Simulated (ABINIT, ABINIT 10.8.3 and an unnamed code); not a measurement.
# Do two plane-wave codes agree on HgS (Cinnabar)?

At matched settings, how closely do two programs agree for HgS (Cinnabar)?

Main program and level: ABINIT 10.8.3 and the unnamed code; PBE and many-body steps on it, plane waves.

## 1. Starting point

The structure is trigonal, space group P3_221 (No. 154). Conventional cell: a = 4.145 Å, b = 4.145 Å, c = 9.496 Å, α = 90.00°, β = 90.00°, γ = 120.00°. Nearest to Hg lie 2 S at 2.37 Å. Nearest to S lie 2 Hg at 2.37 Å. Farther neighbours and most contacts between anions are not listed.

Structure file:

```cif
data_structure
_symmetry_space_group_name_H-M 'P 1'
_symmetry_Int_Tables_number 1
_cell_length_a 4.1450
_cell_length_b 4.1450
_cell_length_c 9.4960
_cell_angle_alpha 90.000
_cell_angle_beta 90.000
_cell_angle_gamma 120.000
_cell_volume 141.29
loop_
_atom_site_label
_atom_site_type_symbol
_atom_site_fract_x
_atom_site_fract_y
_atom_site_fract_z
_atom_site_occupancy
Hg1 Hg 0.71980 0.00000 0.66667 1
Hg2 Hg 0.00000 0.71980 0.33333 1
Hg3 Hg 0.28020 0.28020 0.00000 1
S4 S 0.48890 0.00000 0.16667 1
S5 S 0.00000 0.48890 0.83333 1
S6 S 0.51110 0.51110 0.50000 1
```

The cell and positions come from the Crystallography Open Database and are kept as given unless a step says otherwise. Spin-orbit coupling is left out unless a step names it.

## 2. Empty states on the mesh, 3×3×2 mesh, 506 bands

This step: ABINIT 10.8.3; DFT, PBE, plane waves, norm-conserving pseudopotentials.

The sums over transitions need many empty states on a uniform mesh; this step solves for them.

Contents of run.abi:

```
acell 3*1.0 Angstrom
rprim 
  4.145000000008 -0.000000000002 0.000000000000
  -2.072500000002 3.589675298694 0.000000000000
  0.000000000000 0.000000000000 9.496000000000
ntypat 2
znucl 80 16
natom 6
typat 1 1 1 2 2 2
xred 
  0.719800000000 0.000000000000 0.666666666667
  0.000000000000 0.719800000000 0.333333333333
  0.280200000000 0.280200000000 0.000000000000
  0.488900000000 0.000000000000 0.166666666667
  0.000000000000 0.488900000000 0.833333333333
  0.511100000000 0.511100000000 0.500000000000
pp_dirpath "pseudos"
pseudos "Hg.upf, S.upf"
ecut 29
ngkpt 3 3 2
nshiftk 1
shiftk 0 0 0
kptopt 1
chksymbreak 0
iscf -2
irdden 1
istwfk *1
nband 506
nbdbuf 46
tolwfr 1e-09
nstep 60
prtvol 0
indata_prefix "in"
outdata_prefix "out"
tmpdata_prefix "tmp"
```

Run with:

```sh
> OMP_NUM_THREADS=1 mpirun -n 8 abinit run.abi > log
```

Numbers of over 12 decimals in the logs are rounded to 6 here.

The program printed:

```text
.Version 10.8.3 of ABINIT. v10.8.2 released Aug 2026.

 Symmetries : space group P3_2 2 1 (#154); Bravais hP (primitive hexag.)
[... echo of the input left out ...]
== DATASET  1 ==================================================================
-   mpi_nproc: 8, omp_nthreads: 1 (-1 if OMP is not activated)
-    --> not optimal distribution: autoparal keyword recommended in input file <--

--- !DatasetInfo
iteration_state: {dtset: 1, }
dimensions: {natom: 6, nkpt: 6, mband: 506, nsppol: 1, nspinor: 1, nspden: 1, mpw: 7195, }
cutoff_energies: {ecut:  29.0, pawecutdg:  -1.0, }
[...]
4.47357    4.47357    4.49967    4.50285    4.50949    4.50953    4.51933    4.53512
   4.55020    4.55068    4.55802    4.55878    4.57137    4.57281    4.57646    4.58954
   4.60453    4.60634
 prteigrs : prtvol=0 or 1, do not print more k-points.

== END DATASET(S) ==============================================================
================================================================================

 -outvars: echo values of variables after computation  --------
            nband         506
             nkpt           6
          spgroup         154
 [... the other variables as echoed above ...]

 Calculation completed.
```

Numbers from this step:

```
gap                                                           : 1.441 eV
k of the valence top                                          : 0, 0, 0
k of the conduction bottom                                    : 0, 0, 0
least direct gap                                              : 1.441 eV
k points computed                                             : 6
lowest point of the top converged band, above the valence top : 110.6524 eV
```

On this mesh the gap is 1.441 eV.

The density comes from a self-consistent run that is not shown.

## 3. Screening, 3×3×2 mesh, 211 bands, screening to 141.5 eV

The RPA dielectric matrix is built and inverted for each q.

This step: RPA screening on PBE, plane waves, norm-conserving pseudopotentials.

Edit run.abi of step 2 so:

```diff
@@ -24,10 +24,11 @@
 chksymbreak 0
-iscf -2
-irdden 1
 istwfk *1
-nband 506
-nbdbuf 46
-tolwfr 1e-09
-nstep 60
-prtvol 0
+occopt 1
+irdwfk 1
+optdriver 3
+nband 211
+ecuteps 5.2
+inclvkb 2
+awtr 1
+symchi 1
 indata_prefix "in"
```

The program printed:

```text
.Version 10.8.3 of ABINIT. v10.8.2 released Aug 2026.

 Symmetries : space group P3_2 2 1 (#154); Bravais hP (primitive hexag.)
[... echo of the input left out ...]
== DATASET  1 ==================================================================
-   mpi_nproc: 8, omp_nthreads: 1 (-1 if OMP is not activated)

--- !DatasetInfo
iteration_state: {dtset: 1, }
dimensions: {natom: 6, nkpt: 6, mband: 211, nsppol: 1, nspinor: 1, nspden: 1, mpw: 7195, }
cutoff_energies: {ecut:  29.0, pawecutdg:  -1.0, }
electrons: {nelect:   7.80000000E+01, charge:   0.00000000E+00, occopt:   1.00000000E+00, tsmear:   1.00000000E-02, }

 SCREENING: Calculation of the susceptibility and dielectric matrices

 Based on a program developped by R.W. Godby, V. Olevano, G. Onida, and L. Reining.
 Incorporated in ABINIT by V. Olevano, G.-M. Rignanese, and M. Torrent.
.Using double precision arithmetic ; gwpc =  8

[... cell and pseudopotentials left out ...]
--------------------------------------------------------------------------------

 ==== K-mesh for the wavefunctions ====
 Number of points in the irreducible wedge :     6
[... list of points left out ...]
 Together with  6 symmetry operations and time-reversal symmetry
 yields    18 points in the full Brillouin Zone.

 ==== Q-mesh for the screening function ====
 Number of points in the irreducible wedge :     6
[... list of points left out ...]
 Together with  6 symmetry operations and time-reversal symmetry
 yields    18 points in the full Brillouin Zone.

 setmesh: FFT mesh size selected  =    27x   27x   72
          total number of points  =        52488

 vcoul_init : cutoff-mode = AUXILIARY_FUNCTION
 q-points for optical limit:   1
     1)      0.000010    0.000020    0.000030

- screening: taking advantage of time-reversal symmetry
- Maximum band index for partially occupied states nbvw = 39
- Remaining bands to be divided among processors   nbcw = 172
- Number of bands treated by each node ~21

 Number of electrons calculated from density =   78.0000; Expected =   78.0000
 average of density, n =  0.081805
 r_s =    1.4290
 omega_plasma =   27.5895 [eV]

 calculating chi0 at frequencies [eV] :
  1    0.000000E+00    0.000000E+00
  2    0.000000E+00    2.758954E+01

--------------------------------------------------------------------------------
  q-point number  1        q = ( 0.000000, 0.000000, 0.000000) [r.l.u.]
--------------------------------------------------------------------------------
[... chi0 elements left out ...]
 For q-point:  0.000010 0.000020 0.000030
  dielectric constant =   8.5200
  dielectric constant without local fields =   9.9005

  Average fulfillment of the sum rule on Im[epsilon] for q-point    1 :     70.12  [%]
[... wings left out ...]
  q-point number  2        q = ( 0.333333, 0.000000, 0.000000) [r.l.u.]
--------------------------------------------------------------------------------
[... chi0 elements left out ...]
  Average fulfillment of the sum rule on Im[epsilon] for q-point    2 :     71.57  [%]

 [... 4 further q-points ...]
```

This step gave:

```yaml
eps_infinity_with_local_fields_on_this_mesh_along_the_program_s_q_direction: 8.52
the_same_without_local_fields: 9.900
plasma_frequency: 27.59 eV
plane_waves_in_the_screening_matrix: 493
```

Local fields lower ε∞ by 14 %. On a Γ-centred mesh this coarse the value itself is usually too large, while a short band sum pulls it down.

## 4. ABINIT, norm-conserving, Godby-Needs plasmon pole

The self-energy is evaluated for the states that the input lists, and the levels follow from it, in one-shot runs by the linearised quasiparticle equation.

This step: G0W0 on PBE, plane waves, norm-conserving pseudopotentials.

Edit run.abi of step 3 so:

```diff
@@ -27,8 +27,15 @@
 irdwfk 1
-optdriver 3
+optdriver 4
 nband 211
+gwcalctyp 0
+ecutsigx 29
+symsigma 1
+nkptgw 1
+kptgw 
+  0.0000000000 0.0000000000 0.0000000000
+bdgw 
+  38 42
 ecuteps 5.2
-inclvkb 2
-awtr 1
-symchi 1
+irdscr 1
+ppmodel 1
 indata_prefix "in"
```

The program printed:

```text
.Version 10.8.3 of ABINIT. v10.8.2 released Aug 2026.

 Symmetries : space group P3_2 2 1 (#154); Bravais hP (primitive hexag.)
[... echo of the input left out ...]
== DATASET  1 ==================================================================
-   mpi_nproc: 8, omp_nthreads: 1 (-1 if OMP is not activated)

--- !DatasetInfo
iteration_state: {dtset: 1, }
dimensions: {natom: 6, nkpt: 6, mband: 211, nsppol: 1, nspinor: 1, nspden: 1, mpw: 7195, }
cutoff_energies: {ecut:  29.0, pawecutdg:  -1.0, }
electrons: {nelect:   7.80000000E+01, charge:   0.00000000E+00, occopt:   1.00000000E+00, tsmear:   1.00000000E-02, }

 SIGMA: Calculation of the GW corrections

 Based on a program developped by R.W. Godby, V. Olevano, G. Onida, and L. Reining.
 Incorporated in ABINIT by V. Olevano, G.-M. Rignanese, and M. Torrent.
.Using double precision arithmetic ; gwpc =  8

[... cell and pseudopotentials left out ...]
--------------------------------------------------------------------------------

 ==== K-mesh for the wavefunctions ====
 Number of points in the irreducible wedge :     6
[... list of points left out ...]
 Together with  6 symmetry operations and time-reversal symmetry
 yields    18 points in the full Brillouin Zone.

 ==== Q-mesh for screening function ====
 Number of points in the irreducible wedge :     6
[... list of points left out ...]
 Together with  6 symmetry operations and time-reversal symmetry
 yields    18 points in the full Brillouin Zone.

 vcoul_init : cutoff-mode = AUXILIARY_FUNCTION
 q-points for optical limit:   1
     1)      0.000010    0.000020    0.000030
 setmesh: FFT mesh size selected  =    36x   36x   90
          total number of points  =       116640

 Number of electrons calculated from density =   78.0000; Expected =   78.0000
 average of density, n =  0.081805
 r_s =    1.4290
 omega_plasma =   27.5895 [eV]

 === KS Band Gaps ===
  >>>> For spin  1
   Minimum direct gap =   1.4408 [eV], located at k-point      :   0.0000  0.0000  0.0000
   Fundamental gap    =   1.4408 [eV], Top of valence bands at :   0.0000  0.0000  0.0000
                                       Bottom of conduction at :   0.0000  0.0000  0.0000
 SIGMA fundamental parameters:
 PLASMON POLE MODEL  1
 number of plane-waves for SigmaX                 7195
 number of plane-waves for SigmaC and W            493
 number of plane-waves for wavefunctions          7195
 number of bands                                   211
 number of independent spin polarizations            1
 number of spinorial components                      1
 number of k-points in IBZ                           6
 number of q-points in IBZ                           6
 number of symmetry operations                       6
 number of k-points in BZ                           18
 number of q-points in BZ                           18
 number of frequencies for dSigma/dE                 9
 frequency step for dSigma/dE [eV]                0.25
 number of omega for Sigma on real axis              0
 max omega for Sigma on real axis  [eV]           0.00
 zcut for avoiding poles [eV]                     0.10

 EPSILON^-1 parameters (SCR file):
 dimension of the eps^-1 matrix on file            493
 dimension of the eps^-1 matrix used               493
 number of plane-waves for wavefunctions          7195
 number of bands                                   211
 number of q-points in IBZ                           6
 number of frequencies                               2
 number of real frequencies                          1
 number of imag frequencies                          1

 matrix elements of self-energy operator (all in [eV])

 Perturbative Calculation

--- !SelfEnergy_ee
iteration_state: {dtset: 1, }
kpoint     : [   0.000,    0.000,    0.000, ]
spin       : 1
KS_gap     :    1.441
QP_gap     :    2.303
Delta_QP_KS:    0.862
data: !SigmaeeData |
     Band     E0 <VxcDFT>   SigX SigC(E0)      Z dSigC/dE  Sig(E)    E-E0       E
       38   5.528 -14.925 -17.528   2.276   0.789  -0.267 -15.183  -0.258   5.270
       39   5.528 -14.925 -17.528   2.276   0.789  -0.267 -15.183  -0.258   5.270
       40   6.969 -14.971 -11.802  -2.419   0.806  -0.240 -14.366   0.605   7.574
       41   8.914 -11.785  -7.668  -3.507   0.818  -0.222 -11.286   0.500   9.413
       42   8.914 -11.785  -7.668  -3.507   0.818  -0.222 -11.286   0.500   9.413

== END DATASET(S) ==============================================================
================================================================================

 -outvars: echo values of variables after computation  --------
           etotal      0.0000000000E+00
            nband         211
             nkpt           6
          spgroup         154
 [... the other variables as echoed above ...]

 Calculation completed.
```

Numbers from this step:

| Quantity | Value |
| --- | --- |
| G0W0 gap on the points computed | 2.304 eV |
| starting gap on the mesh | 1.441 eV |
| k of the valence top | 0, 0, 0 |
| k of the conduction bottom | 0, 0, 0 |
| Z at the valence top | 0.789 |
| Z at the conduction bottom | 0.806 |
| least direct G0W0 gap on the computed points | 2.304 eV |

The gap on the mesh goes from 1.44 eV to 2.30 eV, a correction of +0.86 eV.

## 5. The unnamed code, norm-conserving, Godby-Needs plasmon pole

This step: unnamed code; G0W0 on PBE, plane waves, norm-conserving pseudopotentials.

Now the one-shot GW correction: screening in the RPA, then the self-energy of the levels asked for.

Contents of input.yaml:

```yaml
crystal:
  lattice:
    - [4.145, 0.0, 0.0]
    - [-2.0725, 3.5896752987, 0.0]
    - [0.0, 0.0, 9.496]
  atoms:
    - { symbol: Hg, position: [0.7198, 0.0, 0.6666666667] }
    - { symbol: Hg, position: [0.0, 0.7198, 0.3333333333] }
    - { symbol: Hg, position: [0.2802, 0.2802, 0.0] }
    - { symbol: S, position: [0.4889, 0.0, 0.1666666667] }
    - { symbol: S, position: [0.0, 0.4889, 0.8333333333] }
    - { symbol: S, position: [0.5111, 0.5111, 0.5] }
kpoints:
  mp_grid: { grid: [3, 3, 2] }
hamiltonian:
  xc: pbe
  pseudopotentials: { kind: nc, accuracy: standard }
scf:
  occupations: { method: fixed }
gw:
  n_empty_bands: 172
  ecut_chi: 141.5
  qp_bands: [v2, c2]
  qp_kpoints: [[0.0, 0.0, 0.0]]
  screening: { model: godby_needs }
  pair_densities: pseudo
  plasmon_pole_fit_frequency: 27.5895
basis:
  ecutwfc: 789.13
```

Run with:

```sh
> dft run input.yaml --threads 8 --pin off --max-ram 14745MiB --backend cpu --events-out ev --progress --plain --runs-dir out
```

The program printed:

```text
Warning: basis.ecutwfc = 789.13 eV is below the records' recommended 897.975746 eV, and the density's cutoff is lower with it unless basis.ecutrho_ratio is high enough to keep the records' density cutoff: compare with a run at a higher cutoff
Engine: dft, aarch64-unknown-linux-gnu
Pseudopotentials: kind: nc
Pseudopotential: Hg, nc, valence charge 20, recommended cutoff 897.975746 eV (normal), Hg.nc.paw (PseudoDojo's, or run here from an input of PseudoDojo's; its table is named by hamiltonian.pseudopotentials.accuracy)
Pseudopotential: S, nc, valence charge 6, recommended cutoff 770 eV (normal), S.nc.paw (PseudoDojo's, or run here from an input of PseudoDojo's; its table is named by hamiltonian.pseudopotentials.accuracy)
Functional definition: PBE
  parameter kappa = 0.804
  parameter beta = 0.066725
  exchange = pbe_x(kappa = kappa, mu = beta*pi^2/3)
  correlation = pbe_c(beta = beta)
Crystal: 6 atoms, lattice volume = 141.293 Å³
Basis set: ecut = 789.13 eV, 7195 PW (Γ)
Bands: 47, of which v1, the nominal top of the filled ones, is band 39 counted from 1 (38 counted from 0)
Symmetry: 6 space group operations
Space group: P3221 (ITA 154), of the structure as read, at distance tolerance 5.2e-5 Å
k-points: 6 of 18 (time reversal used)
Non-local potential: Hg, projectors of the file, l = 0: 2, l = 1: 2, l = 2: 2, l = 3: 1
Non-local potential: S, projectors of the file, l = 0: 2, l = 1: 2, l = 2: 2
Initial density: superposition of atomic densities (chi_scale 0.1, normalization cell, long waves kept (reshape's long-wave potential 0.00 eV rms))
Initial wavefunctions: pseudopotential atomic-orbital guess
Functional: x = pbe(κ = 0.804, μ = 0.219515), c = pbe(β = 0.066725)
SCF iter   1: F=—  HF=-14501.056701 eV  |F-HF|=—  |Δ(HF+E_count)|=         —  Δρ=3.12e-2  dr2=1.24e0  ethr=3.10e-3  ⟨swp⟩=5.2  Hψ=1023  notcnv=0  defer=29
preconditioner: auto → Resta (q_TF=auto, 2.471 Å⁻¹)  ε∞=6.1  [insulator: Δε(μ)=1.635 eV  Ē_g=10.215 eV  n_scr=36 (ndim 8)  ℏωp=23.0 eV  f_vac=0.009  ε∞_Penn≈6.1]
SCF iter   2: F=—  HF=-14500.792736 eV  |F-HF|=—  |Δ(HF+E_count)|=   2.64e-1  Δρ=1.69e-2  dr2=3.01e-1  ethr=1.59e-3  ⟨swp⟩=2.0  Hψ=351  notcnv=0  defer=33
SCF iter   3: F=—  HF=-14500.735820 eV  |F-HF|=—  |Δ(HF+E_count)|=   5.69e-2  Δρ=2.81e-3  dr2=8.43e-3  ethr=3.86e-4  ⟨swp⟩=3.3  Hψ=470  notcnv=0  defer=33
SCF iter   4: F=—  HF=-14500.737841 eV  |F-HF|=—  |Δ(HF+E_count)|=   2.02e-3  Δρ=7.29e-4  dr2=5.86e-4  ethr=1.08e-5  ⟨swp⟩=2.0  Hψ=578  notcnv=0  defer=33
SCF iter   5: F=—  HF=-14500.738155 eV  |F-HF|=—  |Δ(HF+E_count)|=   3.13e-4  Δρ=2.38e-4  dr2=5.82e-5  ethr=7.51e-7  ⟨swp⟩=2.0  Hψ=477  notcnv=0  defer=33
SCF iter   6: F=—  HF=-14500.738207 eV  |F-HF|=—  |Δ(HF+E_count)|=   5.28e-5  Δρ=5.18e-5  dr2=5.22e-6  ethr=7.47e-8  ⟨swp⟩=2.0  Hψ=497  notcnv=0  defer=33
SCF iter   7: F=—  HF=-14500.738213 eV  |F-HF|=—  |Δ(HF+E_count)|=   5.37e-6  Δρ=1.60e-5  dr2=4.57e-7  ethr=6.69e-9  ⟨swp⟩=2.0  Hψ=402  notcnv=0  defer=33
SCF iter   8: F=-14500.738213 eV  HF=-14500.738213 eV  |F-HF|=6.68e-9  |Δ(HF+E_count)|=   5.62e-7  Δρ=3.34e-6  dr2=1.07e-8  ethr=1.28e-10  ⟨swp⟩=14.5  Hψ=1477  notcnv=0
SCF 1 converged in 8 iterations: F = -14500.738213 eV  dr2 = 1.07e-8
NSCF: frozen V_eff on 6 k-points
G₀W₀ screening: q 1/6
[... further progress lines ...]
NSCF: frozen V_eff on 1 k-points
NSCF: frozen V_eff on 1 k-points
SCF converged after 8 iterations
Free energy (F): -14500.738213 eV
Harris-Foulkes:  -14500.738213 eV  (|F-HF|=6.68e-9)
Internal energy: -14500.738213 eV  (E = F + TS)
E sigma→0 (E₀):  -14500.738213 eV
Fermi energy:    8.928821 eV
--- Per-component energies (eV) ---
  E_band       = -1424.729939
  E_kinetic    = 4203.008175
  E_local      = -12534.376479  (includes V_loc(G=0)·N_el)
  E_nonlocal   = 625.504676
  E_hartree    = 4091.427018
  E_xc         = -2509.681671
  E_vxc        = -1901.725070  (∫ρ·V_xc dr)
  E_ewald      = -8376.619933
  E_smearing   = -0.000000  (= −TS)
  E_closure    = -0.000000  (closes the sum)
  Σ components = -14500.738213   (vs F -14500.738213, Δ=0.00e0)
--- Band table (eV; the first three rows and the last of 6) ---
  k-point 0: bands = [... 35 lower, 7.5386, 8.6153, 8.9288, 8.9288, 10.3592, 12.3044, 12.3044, 13.8413, ... 4 higher]
  k-point 1: bands = [... 35 lower, 7.6425, 8.8589, 8.9239, 8.9239, 11.2801, 11.2801, 11.9601, 13.7566, ... 4 higher]
  k-point 2: bands = [... 35 lower, 7.1624, 7.7153, 8.3075, 8.5238, 11.2611, 11.9754, 12.3994, 12.6455, ... 4 higher]
  k-point 5: bands = [... 35 lower, 6.9134, 6.9955, 6.9955, 8.3705, 11.6850, 12.3386, 12.3386, 13.8835, ... 4 higher]
--- G₀W₀: ω_p = 27.5895 eV, 18 q-points, 172 empty bands' worth ---
  eigenvalues of the whole cell's RPA ε∞ on this k-mesh (on a slab, of 1 + 4πα/V) = 8.4023, 8.4023, 9.2907; static W/v taken at q = 0 is 0.117505
  GN-PPA: 1103748/5187715 pairs with Re ω̃² < 0 across q-mesh
  bands read: the sum over 211 bands ends inside a degenerate multiplet in 1 slot, whose members it reads at an even weight; the widest, k=5: bands 211 to 212 (counted from 1) at 1/2 each
    ik  band        ε_KS         Σx   Σc(E_QP)       V_xc       Z   E_QP_lin       E_QP  E_QP is
     0    38      8.9288   -18.0098     2.6334   -14.9106  0.7814     8.4618     8.4630  root
     0    39      8.9288   -18.0098     2.6334   -14.9106  0.7814     8.4618     8.4630  root
     0    40     10.3592   -11.8038    -2.7383   -14.9680  0.7982    10.7859    10.7852  root
     0    41     12.3044    -7.6643    -3.7996   -11.7791  0.8103    12.6199    12.6196  root
```

Wall time 21 s (8 threads); peak memory 2.5 GiB; 2.6 min of CPU time.

This step gave:

* G0W0 gap on the points computed: 2.322 eV
* starting gap on the mesh: 1.430 eV
* Z at the valence top: 0.7814
* Z at the conduction bottom: 0.7982
* k of the valence top: 0, 0, 0
* k of the conduction bottom: 0, 0, 0
* gap by the linearised equation: 2.324 eV

Against G0W0 in ABINIT (3×3×2 mesh, 211 bands, screening to 141.5 eV, Godby-Needs plasmon pole), the gap moves by +0.018 eV.

(Continued in part 2 of 2.)

[Paths, hosts, dates, memory and timing lines, banners, echoed tables and standing remarks are left out of the program output.]

[Logs are printed without paths, hosts, clocks, repeated set-up lines and the standing remarks that a program may print on its own settings, such as how far it seeks lower states.]

[Runs of the session that timed out or met a known fault of the program may be left out.]

[Hosts, paths, dates, database ids (printed as entryN), source tags and the programs' standing remarks are cut or masked in the printed files.]

[G0W0 gaps are taken among the corrected bands and points alone; a level outside them can change the order at an edge.]

[Where the unnamed code stands beside ABINIT at settings called matched, ABINIT's density can come from a denser mesh and the files from another edition; pairs whose starting gaps differed by over 0.03 eV were left out, so agreement reads better than it is.]
